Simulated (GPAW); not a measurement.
# How the form of the self-energy moves the gap of CaS (Oldhamite)

Aim: compare treatments of exchange, screening and correlation for the gap of CaS (Oldhamite).

Program: GPAW 26.7.0. Level of theory: LDA and many-body steps on it, plane waves. Results are calculated unless marked as measured.

The database entry behind the starting cell differs from later determinations by our own check (0.1 to 0.3 % short, probably kX units), so it need not match the best structure at ambient conditions.

## 1. The structure

The structure is cubic, space group Fm-3m (No. 225). Conventional cell: a = 5.686 Å, b = 5.686 Å, c = 5.686 Å, α = 90.00°, β = 90.00°, γ = 90.00°. Ca has 6 S at 2.84 Å nearest. S has 6 Ca at 2.84 Å nearest. Farther neighbours and most contacts between anions are not listed.

Coordinates:

```xyz
2
Lattice="0.0000 2.8430 2.8430 2.8430 0.0000 2.8430 2.8430 2.8430 0.0000" Properties=species:S:1:pos:R:3 pbc="T T T"
Ca    0.0000    0.0000    0.0000
S     2.8430    2.8430    2.8430
```

The cell and positions come from the Crystallography Open Database and are kept as given unless a step says otherwise.

## 2. Empty states on the mesh, 6×6×6 mesh, 251 bands

This step: GPAW 26.7.0; DFT, LDA, plane waves, PAW.

The sums over transitions need many empty states on a uniform mesh; this step solves for them.

File run.py:

```python
import json
import numpy as np
from gpaw.mpi import world
from gpaw import GPAW

calc = GPAW('gs.gpw').fixed_density(kpts={'size': (6, 6, 6), 'gamma': True},
    parallel={'domain': 1, 'band': 1},
    txt='nscf.txt')
calc.diagonalize_full_hamiltonian(nbands=251)
calc.write('full.gpw', mode='all')
res = {}
kpts = calc.get_ibz_k_points()
res['kpts'] = kpts
res['eigenvalues'] = [calc.get_eigenvalues(kpt=k) for k in range(len(kpts))]
res['n_electrons'] = calc.get_number_of_electrons()

if world.rank == 0:
    with open('result.json', 'w') as f:
        json.dump(res, f, default=lambda x: x.tolist())
```

Started as:

```console
$ mpirun -n 4 gpaw python run.py
```

Numbers of over 12 decimals in the logs are rounded to 6 here.

What it wrote:

```text
Diagonalizing LCAO Hamiltonian
Converting LCAO to pw mode
convergence criteria:
- Maximum integral of absolute [eigenst]ate change: 4e-08 eV^2 / valence electron
maximum number of iterations: 100

SCF iterations
|iter     |     time |      energy | eigst |  dens |
|iter:   1|  |             | +2.05 |       |
|iter:   2|  |             | +0.68 |       |
|iter:   3|  |             | +0.14 |       |
[...]
|iter:  10|  |             | -6.02 |       |
|iter:  11|  |             | -6.92 |       |
|iter:  12|  |             | -7.79c|       |
SCF steps: 12
  __  _  _
 | _ |_)|_||  |
 |__||  | ||/\| - 26.7.0

Input parameters:
  mode=PW(ecut=450.000000),
  convergence={'density': 1e-06, 'bands': -3},
  gpts=array([20, 20, 20]),
  kpts=MonkhorstPack(size=(6, 6, 6), gamma=True),
  maxiter=100,
  nbands=15,
  occupations=Occupations(name='fermi-dirac', width=0.001, fixmagmom=False),
  parallel={'domain': 1, 'band': 1},
  xc=XC(name='LDA')
Matrix size: 991x991
# Writing to full.gpw (mode='all')
  [... matrices ...]

timing:  # [seconds]
  Total: 6.599  # ━━━━━━━━━━━━━━━━━━━━━━━━━━━━━━━━━━━━━━━━━━━━━━━━━━━━━━━━━━━
```

Run time: 15 s. Hardware: 4 MPI ranks of Intel Xeon Platinum 8259CL at 2.50GHz (Skylake/Cascade Lake), shared host; peak memory 1.1 GiB; 59 s of CPU time.

This step gave:

```yaml
gap: 2.164 eV
k_of_the_valence_top: 0, 0, 0
k_of_the_conduction_bottom: 0.5, 0.5, 0
least_direct_gap: 2.991 eV
k_points_computed: 16
lowest_point_of_the_top_converged_band_above_the_valence_top: 158.3370 eV
```

On this mesh the gap is 2.164 eV.

## 3. G0W0, Godby-Needs plasmon pole

Now the one-shot GW correction: screening in the RPA, then the self-energy of the levels asked for.

This step: G0W0 with a vertex from the rALDA kernel on LDA, plane waves, PAW.

File run.py:

```python
import json
import numpy as np
from gpaw.mpi import world
from gpaw.response.g0w0 import G0W0

gw = G0W0('full.gpw',
    filename='gw',
    kpts=[0, 12],
    bands=(6, 10),
    ecut=175,
    nbands=241,
    integrate_gamma='WS',
    ppa=True,
    xc='rALDA',
    fxc_mode=None,
    fxc_modes=['GWP', 'GWS', 'GWG'],
    do_GW_too=True)
gw.calculate()
res = {mode: {k: v for k, v in r.items() if k != 'sigma_eskwn'}
       for mode, r in gw.all_results.items()}

if world.rank == 0:
    with open('result.json', 'w') as f:
        json.dump(res, f, default=lambda x: x.tolist())
```

Started as:

```console
$ mpirun -n 4 gpaw python run.py
```

What it wrote:

```text
Using integrator: PointIntegrator
FrequencyGridDescriptor(from 0.000+0.000j to 0.000+27.211j eV, 2 points)
Nonperiodic BCs:  [False False False]
Using integrator: PointIntegrator
FrequencyGridDescriptor(from 0.000+0.000j to 0.000+27.211j eV, 2 points)
Nonperiodic BCs:  [False False False]
  ___  _ _ _
 |   || | | |
 | | || | | |
 |__ ||_____|
 |___|

BZ k-points: Symmetries present (total): 48

  [... matrices ...]
216 k-points: 6 x 6 x 6 Monkhorst-Pack grid + [1/12,1/12,1/12]
16 k-points in the irreducible part of the Brillouin zone
       k-points in crystal coordinates                weights
   0:     0.00000000    0.00000000    0.00000000          1/216
   1:     0.16666667    0.16666667    0.00000000          6/216
   2:     0.16666667    0.16666667    0.16666667          8/216
   3:     0.33333333    0.16666667    0.16666667         12/216
   4:     0.33333333    0.33333333   -0.33333333         12/216
   5:     0.33333333    0.33333333    0.00000000          6/216
   6:     0.33333333    0.33333333    0.16666667         24/216
   7:     0.33333333    0.33333333    0.33333333          8/216
   8:     0.50000000    0.33333333   -0.33333333         24/216
   9:     0.50000000    0.33333333   -0.16666667         12/216
          ...
  15:     0.50000000    0.50000000    0.50000000          4/216

Distributing spins, k-points and bands (1 x 2 x 4) over 4 processes
Number of blocks: 1

Quasi particle states:
k-points (IBZ indices): [0, 12]
Band range: (6, 10)
  [... matrices ...]
Computational parameters:
Plane wave cut-off: 175 eV
Number of bands: 241
Coulomb cutoff: None
Broadening: 0.1 eV

fxc modes: GW, GWG, GWP, GWS
Kernel: rALDA
Using Godby-Needs plasmon-pole approximation:
  Fitting energy: i*E0, E0 = 1.000 Hartree
Summing all q:

Calculating screened Coulomb potential
No Coulomb truncation
FrequencyGridDescriptor(from 0.000+0.000j to 0.000+27.211j eV, 2 points)
Removing empty qpoint cache files...

Calculating chi0 body with:
    Ground state adapter containing:
    Number of spins: 1
    Number of kpoints: 216
    Number of irreducible kpoints: 16
    Number of completely occupied states: 8
    Number of partially occupied states: 8
    Occupied states memory: 0.9765625 M / cpu

    Linear response parametrization:
    q_c: [1.3877787807814457e-17, 1.3877787807814457e-17, 1.3877787807814457e-17]
    Number of frequency points: 2
    Planewave cutoff: 175.0
    Number of bands: 241
    Number of planewaves: 259
    Broadening (eta): 1e-06
    comm.size: 4
    kncomm.size: 4
    blockcomm.size: 1

    Memory estimate of potentially large arrays:
        chi0_wGG: 2.047150 M / cpu
Integrating chi0 body.

Symmetries of q_c:
    Direct symmetries (Uq -> q): 48
    Indirect symmetries (TUq -> q): 0
In total 48 allowed symmetries.

  [... matrices ...]
16 groups of equivalent kpoints. 92.592593% reduction.

Integral kind: response function
Integrating chi0 head and wings.

Symmetries of q_c:
    Direct symmetries (Uq -> q): 48
    Indirect symmetries (TUq -> q): 0
In total 48 allowed symmetries.

  [... matrices ...]
16 groups of equivalent kpoints. 92.592593% reduction.

Integral kind: response function wings
Calculating rALDA kernel at 175.0 eV cutoff
q point 0 complete
q point 1 complete
q point 2 complete
q point 3 complete
q point 4 complete
q point 5 complete
q point 6 complete
q point 7 complete
q point 8 complete
q point 9 complete
q point 10 complete
[... the further q-points ...]

Results:
f:      Occupation numbers
eps:     KS-eigenvalues [eV]
vxc:     KS vxc [eV]
exx:     Exact exchange [eV]
sigma:   Self-energies [eV]
dsigma:  Self-energy derivatives
Z:       Renormalization factors
qp:      QP-energies [eV]

k-point 0 (0): (0.000, 0.000, 0.000)                GWP
band       f     eps     vxc     exx   sigma  dsigma       Z      qp
                                                                  GWP
   6   1.000   4.006 -15.356 -18.011   1.498  -0.294   0.773   3.112
   7   1.000   4.006 -15.356 -18.011   1.498  -0.294   0.773   3.112
   8   0.000   7.909 -11.714  -6.936  -4.253  -0.235   0.809   8.334
   9   0.000   7.982 -13.344  -6.777  -4.691  -0.245   0.803   9.488
                                                                  GWS
   6   1.000   4.006 -15.356 -18.011   2.007  -0.246   0.803   3.485
   7   1.000   4.006 -15.356 -18.011   2.007  -0.246   0.803   3.485
[...]
GWG
[...]
GW
[...]
k-point 1 (12): (0.500, 0.500, 0.000)                GWP
band       f     eps     vxc     exx   sigma  dsigma       Z      qp
                                                                  GWP
[...]
GWS
[...]
GWG
[...]
GW
[...]
7   1.000   3.179 -14.695 -17.749   1.800  -0.279   0.782   2.200
   8   0.000   6.170 -11.115  -5.877  -3.857  -0.218   0.821   7.305
   9   0.000   9.458 -16.464  -8.967  -4.746  -0.241   0.806  11.675
```

Elapsed: 37 min, on 4 MPI ranks; peak memory 3.1 GiB; 2.5 h of CPU time.

Numbers from this step:

* gap with the vertex in the polarisability: 4.048 eV
* gap with the vertex in the self-energy: 4.322 eV
* gap with the vertex in both: 4.188 eV
* G0W0 gap on the points computed: 4.192 eV
* least direct G0W0 gap on the computed points: 5.105 eV
* Z at the valence top: 0.7844
* Z at the conduction bottom: 0.8211
* starting gap on the mesh: 2.164 eV
* k of the valence top: 0, 0, 0
* k of the conduction bottom: 0.5, 0.5, 0

The gap on the mesh goes from 2.16 eV to 4.19 eV, a correction of +2.03 eV.

## 4. G0W0 with rALDA vertex

Edit run.py of step 3 so:

```diff
@@ -9,4 +9,4 @@
     bands=(6, 10),
-    ecut=175,
-    nbands=241,
+    ecut=105,
+    nbands=112,
     integrate_gamma='WS',
@@ -14,5 +14,3 @@
     xc='rALDA',
-    fxc_mode=None,
-    fxc_modes=['GWP', 'GWS', 'GWG'],
-    do_GW_too=True)
+    fxc_mode='GWG')
 gw.calculate()
```

Started as:

```console
$ mpirun -n 4 gpaw python run.py
```

What it wrote:

```text
Using integrator: PointIntegrator
FrequencyGridDescriptor(from 0.000+0.000j to 0.000+27.211j eV, 2 points)
Nonperiodic BCs:  [False False False]
Using integrator: PointIntegrator
FrequencyGridDescriptor(from 0.000+0.000j to 0.000+27.211j eV, 2 points)
Nonperiodic BCs:  [False False False]
  ___  _ _ _
 |   || | | |
 | | || | | |
 |__ ||_____|
 |___|

BZ k-points: Symmetries present (total): 48

  [... matrices ...]
216 k-points: 6 x 6 x 6 Monkhorst-Pack grid + [1/12,1/12,1/12]
16 k-points in the irreducible part of the Brillouin zone
       k-points in crystal coordinates                weights
   0:     0.00000000    0.00000000    0.00000000          1/216
   1:     0.16666667    0.16666667    0.00000000          6/216
   2:     0.16666667    0.16666667    0.16666667          8/216
[...]
9:     0.50000000    0.33333333   -0.16666667         12/216
          ...
  15:     0.50000000    0.50000000    0.50000000          4/216

Distributing spins, k-points and bands (1 x 2 x 4) over 4 processes
Number of blocks: 1

Quasi particle states:
k-points (IBZ indices): [0, 12]
Band range: (6, 10)
  [... matrices ...]
Computational parameters:
Plane wave cut-off: 105 eV
Number of bands: 112
Coulomb cutoff: None
Broadening: 0.1 eV

fxc modes: GWG
Kernel: rALDA
Using Godby-Needs plasmon-pole approximation:
  Fitting energy: i*E0, E0 = 1.000 Hartree
Summing all q:

Calculating screened Coulomb potential
No Coulomb truncation
FrequencyGridDescriptor(from 0.000+0.000j to 0.000+27.211j eV, 2 points)
Removing empty qpoint cache files...

Calculating chi0 body with:
    Ground state adapter containing:
    Number of spins: 1
    Number of kpoints: 216
    Number of irreducible kpoints: 16
    Number of completely occupied states: 8
[...]
Linear response parametrization:
    q_c: [1.3877787807814457e-17, 1.3877787807814457e-17, 1.3877787807814457e-17]
    Number of frequency points: 2
    Planewave cutoff: 105.0
    Number of bands: 112
    Number of planewaves: 113
    Broadening (eta): 1e-06
    comm.size: 4
    kncomm.size: 4
    blockcomm.size: 1

    Memory estimate of potentially large arrays:
        chi0_wGG: 0.389679 M / cpu
Integrating chi0 body.

Symmetries of q_c:
    Direct symmetries (Uq -> q): 48
    Indirect symmetries (TUq -> q): 0
In total 48 allowed symmetries.

  [... matrices ...]
16 groups of equivalent kpoints. 92.592593% reduction.

Integral kind: response function
Integrating chi0 head and wings.

Symmetries of q_c:
    Direct symmetries (Uq -> q): 48
    Indirect symmetries (TUq -> q): 0
In total 48 allowed symmetries.

  [... matrices ...]
16 groups of equivalent kpoints. 92.592593% reduction.

Integral kind: response function wings
Calculating rALDA kernel at 105.0 eV cutoff
q point 0 complete
q point 1 complete
q point 2 complete
[...]
q point 9 complete
q point 10 complete
[... the further q-points ...]

Results:
f:      Occupation numbers
eps:     KS-eigenvalues [eV]
vxc:     KS vxc [eV]
exx:     Exact exchange [eV]
sigma:   Self-energies [eV]
dsigma:  Self-energy derivatives
Z:       Renormalization factors
qp:      QP-energies [eV]

k-point 0 (0): (0.000, 0.000, 0.000)                GWG
band       f     eps     vxc     exx   sigma  dsigma       Z      qp
                                                                  GWG
   6   1.000   4.006 -15.356 -18.011   2.129  -0.259   0.795   3.588
   7   1.000   4.006 -15.356 -18.011   2.129  -0.259   0.795   3.588
   8   0.000   7.909 -11.714  -6.936  -3.466  -0.200   0.833   9.003
[...]
k-point 1 (12): (0.500, 0.500, 0.000)                GWG
band       f     eps     vxc     exx   sigma  dsigma       Z      qp
                                                                  GWG
[...]
8   0.000   6.170 -11.115  -5.877  -3.376  -0.204   0.831   7.718
   9   0.000   9.458 -16.464  -8.967  -4.367  -0.234   0.810  11.994
```

It took 5 min on 4 MPI ranks; peak memory 1.9 GiB; 20 min of CPU time.

Numbers from this step:

```yaml
quasiparticle_gap_on_the_points_computed: 4.130 eV
least_direct_quasiparticle_gap_on_the_computed_points: 5.046 eV
z_at_the_valence_top: 0.7946
z_at_the_conduction_bottom: 0.8309
starting_gap_on_the_mesh: 2.164 eV
k_of_the_valence_top: 0, 0, 0
k_of_the_conduction_bottom: 0.5, 0.5, 0
```

Against G0W0 in GPAW (6×6×6 mesh, 241 bands, screening to 175 eV, Godby-Needs plasmon pole), the gap moves by −0.062 eV.

## 5. Side by side

Times are wall times on 4 MPI ranks of Intel Xeon Platinum 8259CL at 2.50GHz (Skylake/Cascade Lake), shared host, good to a factor of about two.

```csv
run,mesh,bands,screening cutoff (eV),DFT gap (eV),gap on the mesh (eV),direct (eV),time
"G0W0, Godby-Needs plasmon pole",6×6×6,241,175,2.164,4.192,5.105,37 min
G0W0 with rALDA vertex,6×6×6,112,105,2.164,4.130,5.046,5 min
```

## 6. What came out

| Quantity | Value |
| --- | --- |
| G0W0, Godby-Needs plasmon pole | 4.192 eV |
| G0W0 with rALDA vertex | 4.130 eV |
| known limits | not at the basis limit |

In words: G0W0 with rALDA vertex: −0.062 eV against G0W0, Godby-Needs plasmon pole, at other bands or cutoff, so not like for like. With the rALDA kernel as a vertex the gap is 4.05 eV (in the polarisability), 4.32 eV (in the self-energy) and 4.19 eV (in both), against 4.19 eV without. Bands and cutoff are finite, so the gap is not at the basis limit. The miss can reach some tenths of an eV and take either sign; the mesh is an error of its own. These stock PAW sets were not made for GW. In the G0W0 runs levels were corrected at 2 k points alone, so a gap called «on the mesh» is the least over those, and an edge elsewhere would be missed.

[Paths, hosts, dates, memory and timing lines, banners, echoed tables and standing remarks are left out of the program output.]

[Logs are printed without paths, hosts, clocks, repeated set-up lines and the standing remarks that a program may print on its own settings, such as how far it seeks lower states.]

[Runs of the session that timed out or met a known fault of the program may be left out.]

[Hosts, paths, dates, database ids (printed as entryN), source tags and the programs' standing remarks are cut or masked in the printed files.]
